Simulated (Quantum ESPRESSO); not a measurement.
# AgCl (Fm-3m): functionals and potentials for phonons, part 4 of 4

How much do the vibrations of AgCl (Fm-3m) move from one level of theory to another?

Quantum ESPRESSO 7.5; DFT LDA, scalar-relativistic, plane waves, PseudoDojo norm-conserving pseudopotentials.

So far, highest optical zone-centre mode (no LO-TO term) (cm⁻¹): step 6 (modes with the sum rule) 130; step 11 (PBE PseudoDojo norm-conserving, cell volume +15.0 %, cutoff 82 …) 92.7.

### Step 15. Self-consistent run for the response, PBEsol, PseudoDojo NC

Level of this step: DFT PBEsol, scalar-relativistic, plane waves, PseudoDojo norm-conserving pseudopotentials (Quantum ESPRESSO).

scf.in

```
 &control
    calculation='scf',
    prefix='x',
    outdir='./tmp',
    pseudo_dir='./pseudo',
    tprnfor=.true.,
    tstress=.true.,
 /
 &system
    ibrav=0,
    nat=2,
    ntyp=2,
    ecutwfc=82.0,
    occupations='fixed',
    nbnd=15,
 /
 &electrons
    conv_thr=1.0d-12,
    mixing_beta=0.7,
    electron_maxstep=100,
 /
ATOMIC_SPECIES
 Ag    107.8682  Ag.upf
 Cl     35.4500  Cl.upf
CELL_PARAMETERS angstrom
     0.000000000    2.723678769    2.723678769
     2.723678769    0.000000000    2.723678769
     2.723678769    2.723678769    0.000000000
ATOMIC_POSITIONS crystal
 Ag     0.000000000   0.000000000   0.000000000
 Cl     0.500000000   0.500000000   0.500000000
K_POINTS automatic
 8 8 8 0 0 0
```

Command:

```
> OMP_NUM_THREADS=1 mpirun -n 4 pw.x -nk 4 -in scf.in > scf.out
```

What it wrote:

```text
[banners, grids, parts of the stress and lines that vanish by symmetry left out]
[banner, memory and clock lines left out]
Program PWSCF v.7.5

[...]
kinetic-energy cutoff     =      82.0000  Ry
     charge density cutoff     =     328.0000  Ry
     scf convergence threshold =      1.0E-12
[...]
Exchange-correlation= PBESOL
                           (   1   4  10   8   0   0   0)
[...]
48 Sym. Ops., with inversion, found
[...]
number of k points=    29
[...]
End of self-consistent calculation
[...]
highest occupied, lowest unoccupied level (ev):     8.9758    9.7024
!    total energy              =    -342.56868820 Ry
[...]
convergence has been achieved in  10 iterations
[...]
atom    1 type  1   force =    -0.00000000   -0.00000000    0.00000000
     atom    2 type  2   force =    -0.00000000   -0.00000000    0.00000000
     Total force =     0.000000     Total SCF correction =     0.000000
[...]
total   stress  (Ry/bohr**3)                   (kbar)     P=       -0.76
[...]
XML data file, charge density, pseudopotentials, collected wavefunctions
```

It took 10 s on 4 MPI ranks of Intel Xeon at 2.70GHz, shared host; 40 s of CPU time.

This step gave:

```yaml
pressure: -0.076 GPa
```

### Step 16. Linear response at Γ, PBEsol, PseudoDojo NC

It starts from a fresh copy of the ground state of step 15.

ph.in

```
phonons
 &inputph
    prefix='x',
    outdir='./tmp',
    fildyn='g.dyn',
    tr2_ph=1.0d-18,
    epsil=.true.,
 /
0.000000000000 0.000000000000 0.000000000000
```

Command:

```
> OMP_NUM_THREADS=1 mpirun -n 4 ph.x -nk 4 -in ph.in > ph.out
```

What it wrote:

```text
[banners, grids, parts of the stress and lines that vanish by symmetry left out]
[banner, memory and clock lines left out]
Program PHONON v.7.5

[...]
Exchange-correlation= PBESOL
                           (   1   4  10   8   0   0   0)
[...]
kinetic-energy cut-off    =      82.0000  Ry
     charge density cut-off    =     328.0000  Ry
     convergence threshold     =      1.0E-18
[...]
Exchange-correlation= PBESOL
                           (   1   4  10   8   0   0   0)
[...]
q = (   0.0000000   0.0000000   0.0000000 )
     49 Sym.Ops. (with q -> -q+G )
     G cutoff =  440.2036  (  27317 G-vectors)     FFT grid: ( 45, 45, 45)
     number of k points=    29
[...]
Mode symmetry, O_h (m-3m)  point group:
[...]
Dielectric constant
[...]
End of electric fields calculation
          Dielectric constant in cartesian axis
          (       5.527727304      -0.000000000      -0.000000000 )
[...]
Ey  (        0.00000        1.42315        0.00000 )
      Ez  (        0.00000        0.00000        1.42315 )
           atom    2  Cl    Mean Z*:       -1.42613
      Ex  (       -1.42613        0.00000        0.00000 )
      Ey  (        0.00000       -1.42613        0.00000 )
      Ez  (        0.00000        0.00000       -1.42613 )
          Effective charges Sum: Mean:       -0.00298
[...]
Effective charges (d Force / dE) in cartesian axis with asr applied:
           atom    1  Ag    Mean Z*:        1.42464
[...]
atom    2  Cl    Mean Z*:       -1.42464
[...]
q = (    0.000000000   0.000000000   0.000000000 )
[...]
freq (    1) =      -0.576240 [THz] =     -19.221294 [cm-1]
     freq (    2) =      -0.576240 [THz] =     -19.221294 [cm-1]
     freq (    3) =      -0.576240 [THz] =     -19.221294 [cm-1]
     freq (    4) =       3.482802 [THz] =     116.173765 [cm-1]
     freq (    5) =       3.482802 [THz] =     116.173765 [cm-1]
     freq (    6) =       3.482802 [THz] =     116.173765 [cm-1]
[...]
Mode symmetry, O_h (m-3m)  point group:
     freq (   1-   3) =        -19.2  [cm-1]   --> T_1u G_15  G_4- I
     freq (   4-   6) =        116.2  [cm-1]   --> T_1u G_15  G_4- I
```

Run time: 4.6 min. Hardware: 4 MPI ranks; 18 min of CPU time.

Read from the output:

- miss of the charge sum rule: 0.002980 e
- largest acoustic frequency at the zone centre before the sum rule: -19.22 cm⁻¹
- highest optical zone-centre mode (no LO-TO term): 116.2 cm⁻¹
- lowest optical zone-centre mode: 116.2 cm⁻¹
- mean high-frequency dielectric constant: 5.528
- largest Born charge in size (third of the trace): 1.426 e

Born charge (rows field, columns displacement), before the sum rule (e), principal values of the symmetric part by kind of site:

```
atom  atoms with these values    low  middle   high   mean
 Ag1                        1   1.42    1.42   1.42   1.42
 Cl2                        1  -1.43   -1.43  -1.43  -1.43
```

In full for Ag1:

```
1.42 0.00 0.00
0.00 1.42 0.00
0.00 0.00 1.42
```

The acoustic modes at Γ come out as far as 19.2 cm⁻¹ from zero, where they should vanish, a sizeable error of basis and grid or of the response kernel of this functional; the Born charges miss their sum rule by 0.0030 e, which is good.

### Step 17. Zone-centre analysis, PBEsol, PseudoDojo NC

dynmat.in

```
 &input
    fildyn='g.dyn',
    asr='simple',
    fileig='dynmat.eig',
    lperm=.true.,
 /
```

Command:

```
> dynmat.x -in dynmat.in > dynmat.out
```

What it wrote:

```text
[banners, grids, parts of the stress and lines that vanish by symmetry left out]
[banner, memory and clock lines left out]
Program DYNMAT v.7.5

     Reading Dynamical Matrix from file g.dyn
     ...Force constants read
     ...epsilon and Z* read
     A direction for q was not specified:TO-LO splitting will be absent

     Polarizability (A^3 units)
     multiply by 0.398527 for Clausius-Mossotti correction
        14.560224   -0.000000   -0.000000
        -0.000000   14.560224   -0.000000
[...]
IR activities are in (D/A)^2/amu units

# mode   [cm-1]    [THz]      IR
    1     -0.00   -0.0000    0.0000
    2     -0.00   -0.0000    0.0000
    3      0.00    0.0000    0.0000
    4    116.69    3.4983    1.7550
    5    116.69    3.4983    1.7550
    6    116.69    3.4983    1.7550

Electronic dielectric permittivity tensor (relative, adimensional)
[...]
... with zone-center polar mode contributions
[...]
0.000000   12.330001   -0.000000
        -0.000000   -0.000000   12.330001
```

Run time: 0.72 s. Hardware: 1 thread.

Numbers from this step:

```yaml
highest_optical_zone_centre_mode_no_lo_to_term: 116.7 cm⁻¹
lowest_optical_zone_centre_mode: 116.7 cm⁻¹
mean_static_dielectric_constant: 12.33
```

Unit eigenvectors of the mass-weighted matrix after the sum rule; no LO-TO term. The modes at Γ (shares of kinetic energy by element, %):

| mode | frequency (cm⁻¹) | symmetry | Ag % | Cl % |
| --- | --- | --- | --- | --- |
| 1 | 0.0 | acoustic | 75 | 25 |
| 2 | 0.0 | acoustic | 75 | 25 |
| 3 | 0.0 | acoustic | 75 | 25 |
| 4 | 116.7 | T1u | 25 | 75 |
| 5 | 116.7 | T1u | 25 | 75 |
| 6 | 116.7 | T1u | 25 | 75 |

With PBEsol and PseudoDojo NC the highest optical mode lies at 117 cm⁻¹, -10.5 % from the first level, in a cell 5.3 % larger.

### Step 18. A frozen mode, PBEsol, PseudoDojo NC

The atoms are moved along one mode, by 0.015 Å at most in any Cartesian component, and the restoring forces give its frequency without the response code: a check of the response kernel of this functional.

frozen.in

```
 &control
    calculation='scf',
    prefix='x',
    outdir='./tmp',
    pseudo_dir='./pseudo',
    tprnfor=.true.,
 /
 &system
    ibrav=0,
    nat=2,
    ntyp=2,
    ecutwfc=82.0,
    occupations='fixed',
    nbnd=15,
 /
 &electrons
    conv_thr=1.0d-11,
    mixing_beta=0.7,
    electron_maxstep=100,
 /
ATOMIC_SPECIES
 Ag    107.8682  Ag.upf
 Cl     35.4500  Cl.upf
CELL_PARAMETERS angstrom
     0.000000000    2.723678769    2.723678769
     2.723678769    0.000000000    2.723678769
     2.723678769    2.723678769    0.000000000
ATOMIC_POSITIONS crystal
 Ag     0.000904827  -0.000904827  -0.000904827
 Cl     0.497246371   0.502753629   0.502753629
K_POINTS automatic
 8 8 8 0 0 0
```

Command:

```
> OMP_NUM_THREADS=1 mpirun -n 4 pw.x -nk 4 -in frozen.in > frozen.out
```

What it wrote:

```text
[banners, grids, parts of the stress and lines that vanish by symmetry left out]
[banner, memory and clock lines left out]
Program PWSCF v.7.5

[...]
kinetic-energy cutoff     =      82.0000  Ry
     charge density cutoff     =     328.0000  Ry
     scf convergence threshold =      1.0E-11
[...]
Exchange-correlation= PBESOL
                           (   1   4  10   8   0   0   0)
[...]
8 Sym. Ops. (no inversion) found
[...]
number of k points=    59
[...]
End of self-consistent calculation
[...]
highest occupied, lowest unoccupied level (ev):     8.9752    9.7025
!    total energy              =    -342.56866867 Ry
[...]
convergence has been achieved in   9 iterations
[...]
atom    1 type  1   force =     0.00103895    0.00000000   -0.00000000
     atom    2 type  2   force =    -0.00103895   -0.00000000    0.00000000
     Total force =     0.001469     Total SCF correction =     0.000001

     XML data file, charge density, pseudopotentials, collected wavefunctions
```

Run time: 16 s. Hardware: 4 MPI ranks; 64 s of CPU time.

Numbers from this step:

```yaml
gap_on_the_k_mesh: 0.7273 eV
frequency_from_the_forces: 116.9 cm⁻¹
frequency_from_linear_response: 116.7 cm⁻¹
```

The forces give 116.9 cm⁻¹ against 116.7 cm⁻¹ from linear response after the sum rule and 116.2 cm⁻¹ before it.

### Step 19. Modes along a direction of q (0 0 1)

dynmat.in

```
 &input
    fildyn='g.dyn',
    asr='simple',
    fileig='dynmat.eig',
    q(1)=0.0,
    q(2)=0.0,
    q(3)=1.0,
 /
```

Command:

```
> dynmat.x -in dynmat.in > dynmat.out
```

What it wrote:

```text
[banner, memory and clock lines left out]
Program DYNMAT v.7.5

     Reading Dynamical Matrix from file g.dyn
     ...Force constants read
     ...epsilon and Z* read

     Polarizability (A^3 units)
     multiply by 0.398527 for Clausius-Mossotti correction
        14.560224   -0.000000   -0.000000
        -0.000000   14.560224   -0.000000
        -0.000000   -0.000000   14.560224

     IR activities are in (D/A)^2/amu units

# mode   [cm-1]    [THz]      IR
    1     -0.00   -0.0000    0.0000
    2     -0.00   -0.0000    0.0000
    3      0.00    0.0000    0.0000
    4    116.69    3.4983    1.7550
    5    116.69    3.4983    1.7550
    6    174.28    5.2247    1.7550
```

The job ended after 0.7 s (1 thread).

This step gave:

- highest mode moved by the LO-TO term: 174.3 cm⁻¹

Zone-centre frequencies as printed; negative means imaginary. Modes:

| mode | frequency (cm⁻¹) |
| --- | --- |
| 1 | 0 |
| 2 | 0 |
| 3 | 0 |
| 4 | 116.7 |
| 5 | 116.7 |
| 6 | 174.3 |

The field moves one mode, from 117 to 174 cm⁻¹; the others stay.

### Step 20. All levels side by side

Simple sum rule. Levels:

| functional | potentials | ecutwfc (Ry) | k mesh | volume (Å³/atom) | pressure (GPa) | gap (eV) | optical mode 1 (cm⁻¹) | optical mode 2 (cm⁻¹) | optical mode 3 (cm⁻¹) | mean ε∞ | CPU time (s) |
| --- | --- | --- | --- | --- | --- | --- | --- | --- | --- | --- | --- |
| LDA | PseudoDojo norm-conserving | 86 | 8x8x8 | 19.19 | -0.01 | 0.627 | 130.3 | 130.3 | 130.3 | 5.877 | 958.6 |
| PBE | PseudoDojo norm-conserving | 82 | 8x8x8 | 22.08 | -0.07 | 0.924 | 92.67 | 92.67 | 92.67 | 4.984 | 1070 |
| PBEsol | PseudoDojo norm-conserving | 82 | 8x8x8 | 20.2 | -0.08 | 0.727 | 116.7 | 116.7 | 116.7 | 5.528 | 1129 |

### Step 21. Outcome

```
space group after relaxation                                                            : Fm-3m
volume per atom                                                                         : 19.2 Å³
gap on the k-mesh                                                                       : 0.627 eV
highest optical zone-centre mode (no LO-TO term)                                        : 130.3 cm⁻¹
highest mode moved by the LO-TO term (probably not converged in the k mesh)             : 182.8 cm⁻¹
mean high-frequency dielectric constant (probably not converged in the k mesh)          : 5.88
largest Born charge in size (third of the trace) (probably not converged in the k mesh) : 1.42 e
mean static dielectric constant (probably not converged in the k mesh)                  : 11.6
imaginary optical modes at the zone centre, first level (no q mesh in this session)     : none
highest listed optical mode, LDA with PseudoDojo NC                                     : 130.3 cm⁻¹
highest listed optical mode, PBE with PseudoDojo NC                                     : 92.67 cm⁻¹
highest listed optical mode, PBEsol with PseudoDojo NC                                  : 116.7 cm⁻¹
```

What this shows: Counted from their means, the levels span 14.1 % in volume and 33.3 % in the highest listed mode. Levels with a larger cell give a softer mode. ε∞ runs from 4.984 to 5.877 over the levels. At the LDA level the optical modes of AgCl (Fm-3m) at the zone centre (no LO-TO term) lie at 130 cm⁻¹. Along the directions run, the highest mode that the macroscopic field moves lies at 183 cm⁻¹. Lattice motion raises the mean dielectric constant from 5.877 to 11.56. ε∞, the Born charges and what follows from them are probably not converged in the k mesh. The Lyddane-Sachs-Teller relation holds: (ωLO/ωTO)² is 1.97 and ε₀/ε∞ is 1.97. These are harmonic frequencies at zero temperature: anharmonic shifts and linewidths and thermal expansion are left out. The structure comes from a database and need not be the phase that is stable at ambient conditions.

[Host names and launcher messages were left out of these logs when they were recorded.]

[Logs are printed without paths, hosts, clocks, repeated set-up lines and the standing remarks that a program may print on its own settings, such as how far it seeks lower states.]

[Hosts, paths, dates, database ids (printed as entryN), source tags and the programs' standing remarks are cut or masked in the printed files.]
